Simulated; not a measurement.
# Optical response of CaSe

What colour and refractive index does CaSe have at this level of theory? The cell comes from an older database entry, whose edges can differ from later determinations, mostly by under a per cent.

Method: DFT, PBE, plane-wave PAW, default files, scalar-relativistic, independent-particle optical response without local fields.

This is a report of a sequence of runs, with most program output left out.

The database entry behind the starting cell differs from later determinations by our own check (0.1 to 0.3 % short, probably kX units), so it need not match the best structure at ambient conditions.

### Step 1. The structure

The structure is cubic, space group Fm-3m (No. 225). The conventional cell has a = 5.912 Å, b = 5.912 Å, c = 5.912 Å, α = 90.00°, β = 90.00°, γ = 90.00°. Se has 6 Ca at 2.96 Å nearest. Ca has 6 Se at 2.96 Å nearest. Farther neighbours and most contacts between anions are not listed.

### Step 2. Ground state and bands

First the ground state: is it a metal or has it a gap?

This step: DFT, PBE, plane-wave PAW, default files, scalar-relativistic, ground state.

input.yaml reads:

```yaml
crystal:
  lattice:
    - [0.0, 2.956, 2.956]
    - [2.956, 0.0, 2.956]
    - [2.956, 2.956, 0.0]
  atoms:
    - { symbol: Se, position: [0.5, 0.5, 0.5] }
    - { symbol: Ca, position: [0.0, 0.0, 0.0] }
kpoints:
  mp_grid: { grid: [7, 7, 7] }
  band_path:
    path:
      - [[0.0, 0.0, 0.0], [0.5, 0.0, 0.5], [0.5, 0.25, 0.75], [0.375, 0.375, 0.75], [0.0, 0.0, 0.0], [0.5, 0.5, 0.5], [0.625, 0.25, 0.625], [0.5, 0.25, 0.75], [0.5, 0.5, 0.5], [0.375, 0.375, 0.75]]
      - [[0.625, 0.25, 0.625], [0.5, 0.0, 0.5]]
    npoints: 6
scf:
  occupations: { method: fermi_dirac, width: 0.05 }
  n_extra_bands: 6
hamiltonian:
  xc: pbe
  pseudopotentials: { kind: paw }
output:
  forces: true
  stress: true
  populations: true
  write_bands: true
  write_density: true
  write_potential: true
  elf: true
  volumetric_format: npy
```

Run with:

```bash
$ dft run input.yaml --threads 4 --pin off --max-ram 8192MiB --backend cpu --events-out ev --progress --plain --runs-dir out
```

Elapsed: 5 s, on 4 threads of AMD EPYC 9R45 (Zen 5), shared host; peak memory 0.42 GiB; 1.9 s of CPU time.

This step gave:

- free energy: -7289.9985 eV
- Fermi energy: 8.125 eV
- gap by band count: 2.091 eV
- electrons: 26
- symmetry operations: 48
- pressure: 1.172 GPa
- gap on the k-mesh: 2.091 eV
- volume: 51.66 Å³
- gap on the path: 2.029 eV
- least direct gap on the path: 2.964 eV

There is a gap, 2.03 eV on the path, so no carriers' term is needed. The cell is left with a pressure of 1.2 GPa, as it stands unrelaxed at this level.

The electronic bands at the labelled points (eV, zero at the Fermi level; v1 is the highest filled band, c1 the lowest empty one):

```tsv
point	v3	v2	v1	c1	c2	c3	c4
Γ	-1.03	-1.03	-1.03	2.33	2.68	2.68	2.68
halfway	-3.14	-1.64	-1.64	1.70	3.46	3.61	4.30
X	-3.55	-1.96	-1.96	1.00	4.02	4.04	5.00
halfway	-3.42	-2.38	-2.36	1.80	4.11	4.66	4.82
W	-3.01	-3.01	-2.70	3.38	3.38	4.23	4.71
halfway	-3.22	-3.02	-2.38	2.61	4.14	4.41	4.76
K	-3.29	-3.08	-2.14	2.25	4.66	4.69	4.70
halfway	-3.30	-2.03	-1.95	3.23	3.39	3.60	4.15
Γ	-1.03	-1.03	-1.03	2.33	2.68	2.68	2.68
halfway	-3.03	-1.73	-1.73	2.70	3.41	3.41	4.65
L	-4.31	-2.22	-2.22	3.50	4.46	4.48	4.48
halfway	-3.96	-2.60	-2.21	3.29	4.16	4.48	5.02
U	-3.29	-3.08	-2.14	2.25	4.66	4.69	4.70
halfway	-3.22	-3.02	-2.38	2.61	4.14	4.41	4.76
W	-3.01	-3.01	-2.70	3.38	3.38	4.23	4.71
halfway	-3.86	-2.66	-2.26	3.45	3.74	4.70	4.98
L	-4.31	-2.22	-2.22	3.50	4.46	4.48	4.48
halfway	-3.96	-2.60	-2.21	3.29	4.16	4.48	5.02
K	-3.29	-3.08	-2.14	2.25	4.66	4.69	4.70
jump to U	-3.29	-3.08	-2.14	2.25	4.66	4.69	4.70
halfway	-3.48	-2.37	-2.02	1.40	4.26	4.44	4.93
X	-3.55	-1.96	-1.96	1.00	4.02	4.04	5.00
```

ELF in the ac plane of the conventional cell at fractional y = 0.000, with atoms of Se and Ca within 0.2 Å of it. It is the smooth field of the valence electrons, not physical close to the nuclei.

Ten even steps from '0' (0.05) to '9' (0.84), each cell a mean:
```
9961698437982399
9820589889971169
3200378999851013
2210135665420112
8863000110002578
9996102674104899
6898228999405997
2698239999716983
3798239999616984
8997116998205898
9985101332003789
6542011222101356
1000257888630001
7410489999961026
9940599768982289
9971698326982399
```

Valence density in the ac plane of the conventional cell at fractional y = 0.000, with atoms of Se and Ca within 0.2 Å of it. It is the smooth field of the valence electrons, not physical close to the nuclei.

Ten steps, logarithmic in the rise over the least value, from '0' (0 e/Å³) to '9' (31 e/Å³), each cell a mean:
```
6520024896210146
4310012453100024
1100001221100001
0000000000000000
1100000000000001
3210001221000112
7421013554100136
9731014665200259
9621014665200248
5310002443100124
2110000111000012
0000000000000000
0000000111000000
2100011232100012
5410013674210135
6520025997310146
```

### Step 3. Spectrum

With the density converged, the vertical transitions are summed over the zone.

This step: DFT, PBE, plane-wave PAW, default files, scalar-relativistic, independent-particle optical response without local fields.

input.yaml, the sections that differ from step 2:

```yaml
kpoints:
  mp_grid: { grid: [7, 7, 7] }
scf:
  occupations: { method: fixed }
output:
  optics:
    e_range: [0, 20]
    de: 0.05
    sigma: 0.15
    nscf_kmesh: { grid: [8, 8, 8] }
    bands: { spectra_wanted_up_to: 20 }
# crystal, hamiltonian: as in step 2
```

Elapsed: 2.4 s, on 4 threads; peak memory 0.73 GiB; 8.4 s of CPU time.

Read-outs, printed or worked out from the files:

| Property | Result |
| --- | --- |
| electronic dielectric constant ε∞, mean over x, y and z (by symmetry where fewer were run) | 6.143 |
| absorption onset, first axis (α over 10⁴ cm⁻¹, or the direct gap if that lies higher) | 2.964 eV |
| main peak of Im epsilon, first axis | 5.658 eV |
| centre of weight of the strongest loss peak in the window | 15.46 eV |
| photocurrent from vertical transitions in a film 500 nm thick on a perfect mirror (two passes), AM1.5G, no front reflection, all carriers collected | 2.063 mA/cm² |
| least direct gap on the mesh | 2.964 eV |
| bands summed | 40 |
| spectra valid up to | 27.42 eV |
| program's estimate of the k-sum error in Im epsilon | 0.13 % |
| electrons in the f-sum | 13.54 |

Im ε, any direction against photon energy; read off at these points:

```tsv
photon energy (eV)	Im ε, any direction
2.0	0
3.0	1.21
4.0	7.28
5.0	8.09
5.6	9.13
6.0	8.15
7.0	7.45
8.0	3.29
9.0	1.49
10.0	1.69
11.0	2.10
11.4	2.49
12.0	1.04
13.0	0.740
14.0	0.742
15.0	0.492
16.0	0.370
17.0	0.536
18.0	0.300
19.0	0.156
20.0	0.113
```

Table of Re ε, any direction by photon energy:

```tsv
photon energy (eV)	Re ε, any direction
0.0	6.14
0.5	6.19
1.0	6.35
1.5	6.64
2.0	7.15
2.5	8.11
3.0	10.9
3.5	10.8
4.0	7.94
4.5	6.48
5.0	4.94
5.5	3.88
6.0	1.88
6.5	0.241
7.0	-0.428
7.5	-2.86
8.0	-2.12
8.5	-2.16
9.0	-1.76
9.5	-0.429
10.0	-0.0700
10.5	0.0176
11.0	-0.136
11.5	-0.899
12.0	-1.09
12.5	-0.569
13.0	-0.333
13.5	-0.150
14.0	-0.0713
14.5	-0.0189
15.0	0.210
15.5	0.0939
16.0	0.291
16.5	0.425
17.0	0.2
17.5	0.321
18.0	0.446
18.5	0.477
19.0	0.558
19.5	0.656
20.0	0.748
```

The reflectivity at normal incidence, any direction by photon energy; read off at these points:

```tsv
photon energy (eV)	reflectivity at normal incidence, any direction (%)
0.00	18.1
0.50	18.2
1.00	18.6
1.50	19.4
2.00	20.8
2.50	23.1
3.00	28.8
3.50	31.4
4.00	31.6
4.50	31.9
5.00	32.2
5.50	34.1
6.00	34.8
6.50	36.7
7.00	38.6
7.50	47.1
7.80	49.4
8.00	44.3
8.50	44.8
9.00	51.9
9.50	25.8
10.00	19.8
10.50	20.1
11.00	22.0
11.50	32.2
11.90	48.4
12.00	46.7
12.50	37.1
13.00	29.9
13.50	23.9
14.00	20.1
14.50	20.0
15.00	11.4
15.50	15.6
16.00	8.75
16.50	5.84
17.00	11.7
17.15	13.0
17.50	7.66
18.00	4.58
18.50	3.72
19.00	2.31
19.50	1.24
20.00	0.624
```

Table of refractive index n and extinction k by photon energy:

```tsv
photon energy (eV)	n	k
0.0	2.48	0
0.5	2.49	0
1.0	2.52	0
1.5	2.58	0
2.0	2.67	0
2.5	2.85	0
3.0	3.30	0.183
3.5	3.36	0.747
4.0	3.06	1.19
4.5	2.89	1.36
5.0	2.68	1.51
5.5	2.59	1.68
6.0	2.26	1.80
6.5	1.97	1.91
7.0	1.88	1.99
7.5	1.34	2.16
8.0	0.947	1.74
8.5	0.938	1.74
9.0	0.524	1.43
9.5	0.778	1.02
10.0	0.900	0.938
10.5	1.02	1.01
11.0	0.992	1.06
11.5	0.939	1.33
12.0	0.456	1.14
12.5	0.454	0.880
13.0	0.489	0.757
13.5	0.519	0.648
14.0	0.581	0.639
14.5	0.518	0.536
15.0	0.610	0.403
15.5	0.557	0.465
16.0	0.617	0.300
16.5	0.730	0.329
17.0	0.621	0.431
17.5	0.604	0.208
18.0	0.701	0.214
18.5	0.708	0.156
19.0	0.754	0.104
19.5	0.814	0.0790
20.0	0.868	0.0651
```

The loss function −Im 1/ε at q → 0, any direction has structure finer than the step of the table below, so its rows give means over 0.5 eV, whole bins alone (the curve runs from 0 to 20 eV). Peaks (eV: height): 9.35: 0.623, 14.75: 2.09, 15.65: 2.10, 17.20: 2.16.

The loss function −Im 1/ε at q → 0, any direction by energy loss; means over each step:

```tsv
energy loss (eV)	loss function −Im 1/ε at q → 0, any direction
2.5	2.7e-5
3.0	0.0110
3.5	0.0363
4.0	0.0615
4.5	0.0759
5.0	0.0898
5.5	0.0972
6.0	0.116
6.5	0.133
7.0	0.134
7.5	0.139
8.0	0.204
8.5	0.217
9.0	0.323
9.5	0.596
10.0	0.575
10.5	0.486
11.0	0.464
11.5	0.361
12.0	0.461
12.5	0.828
13.0	1.13
13.5	1.41
14.0	1.42
14.5	1.84
15.0	1.75
15.5	1.84
16.0	1.67
16.5	1.19
17.0	1.67
17.5	1.54
18.0	1.00
18.5	0.793
19.0	0.473
19.5	0.291
```

From ε follow the optical constants at some laser and lamp lines:

```tsv
wavelength (nm)	n	k	R (%)	1/α
1550	2.50	0.000	18.4	over 1 mm
1064	2.54	0.000	18.9	over 1 mm
800	2.58	0.000	19.5	over 1 mm
633	2.66	0.000	20.6	over 1 mm
532	2.78	0.000	22.1	over 1 mm
248	2.68	1.506	32.2	13 nm
193	2.00	1.908	36.7	8.0 nm
```

Rows near the edge hang on the gap, which this functional as a rule makes too small, and phonon-assisted absorption is left out.

Through 1 µm of it, D65 light comes out yellow-green (x = 0.338, y = 0.375; 64 % transmitted). A larger true gap would move the edge to shorter wavelengths and change the colour.

The f-sum over the summed bands holds 13.5 of the cell's 26 electrons outside the frozen cores, 20 of which lie in bands more than 12 eV below the Fermi level, whose transitions come at higher energies. Up to 20 eV the strength has a mean oscillator energy of 6.5 eV, close to the main peak.

### Step 4. Static response with local fields

Perturbation theory gives the static response with local fields and the functional's kernel, and it needs no empty bands.

This step: DFT, PBE, plane-wave PAW, default files, scalar-relativistic, static field response by perturbation theory with local fields.

input.yaml, the sections that differ from step 3:

```yaml
dielectric: {}
# crystal, kpoints, scf, hamiltonian: as in step 3
# output: removed
```

It took 4.5 s on 4 threads; peak memory 0.58 GiB; 15 s of CPU time.

This step gave:

| Quantity | Value |
| --- | --- |
| electronic dielectric constant ε∞, mean over x, y and z (by symmetry where fewer were run) | 5.677 |

ε∞ with local fields:

```
5.68 0.00 0.00
0.00 5.68 0.00
0.00 0.00 5.68
```

Diagonal elements. Born, by row:

```tsv
atom	Z*xx (e)	Z*yy (e)	Z*zz (e)
Se1	-2.368	-2.368	-2.368
Ca2	2.368	2.368	2.368
```

Mean Born charges are Se -2.37 and Ca +2.37, against formal valences of -2 and +2. The largest lies a little above its ionic value.

### Step 5. Summary of results

| Item | Value |
| --- | --- |
| gap on the path | 2.03 eV |
| least direct gap on the path | 2.96 eV |
| electronic dielectric constant ε∞, mean over x, y and z (by symmetry where fewer were run) (independent particles) | 6.14 |
| absorption onset, first axis (α over 10⁴ cm⁻¹, or the direct gap if that lies higher) | 2.96 eV |
| main peak of Im epsilon, first axis | 5.66 eV |
| centre of weight of the strongest loss peak in the window, first axis | 15.5 eV |
| photocurrent from vertical transitions in a film 500 nm thick on a perfect mirror (two passes), AM1.5G, no front reflection, all carriers collected | 2.06 mA/cm² |
| electronic dielectric constant ε∞, mean over x, y and z (by symmetry where fewer were run) (static response with local fields) | 5.68 |

At this level (PBE, independent particles) CaSe has ε∞ = 6.14 (5.68 with local fields) and n = 2.50 at 1550 nm; absorption sets in near 3.0 eV, and Im ε peaks at 5.7 eV. The gap is indirect (2.03 eV), so absorption without phonons can begin only at the direct gap of 2.96 eV. Lines 0.15 eV wide carry a tail of absorption under the direct gap, past the threshold already at 2.85 eV. Absorption passes 10⁴ cm⁻¹ from the direct gap on, 2.96 eV, inside the visible range. The strongest loss structure up to 20 eV has its centre of weight at 15.5 eV; a free-electron gas of the 13.5 electrons in the f-sum would put its plasmon at 19.0 eV. The f-sum over the summed bands holds 13.5 of the cell's 26 electrons outside the frozen cores, 20 of which lie in bands more than 12 eV below the Fermi level, whose transitions come at higher energies. Up to 20 eV the strength has a mean oscillator energy of 6.5 eV, close to the main peak. Through 1 µm of it, D65 light comes out yellow-green (x = 0.338, y = 0.375; 64 % transmitted). A larger true gap would move the edge to shorter wavelengths and change the colour. With local fields and the functional's kernel the static response is 5.68 against 6.14 for independent particles (-8 %). In the base spectrum excitons and phonon-assisted transitions are missing, and so are local fields; PBE gaps are as a rule too small, which pulls the onset down and ε∞ up. In the base run ε includes the program's bounded estimate of what the bands above those summed add.

[Logs are printed without paths, hosts, clocks, repeated set-up lines and the standing remarks that a program may print on its own settings, such as how far it seeks lower states.]

[Hosts, paths, dates, database ids (printed as entryN), source tags and the programs' standing remarks are cut or masked in the printed files.]
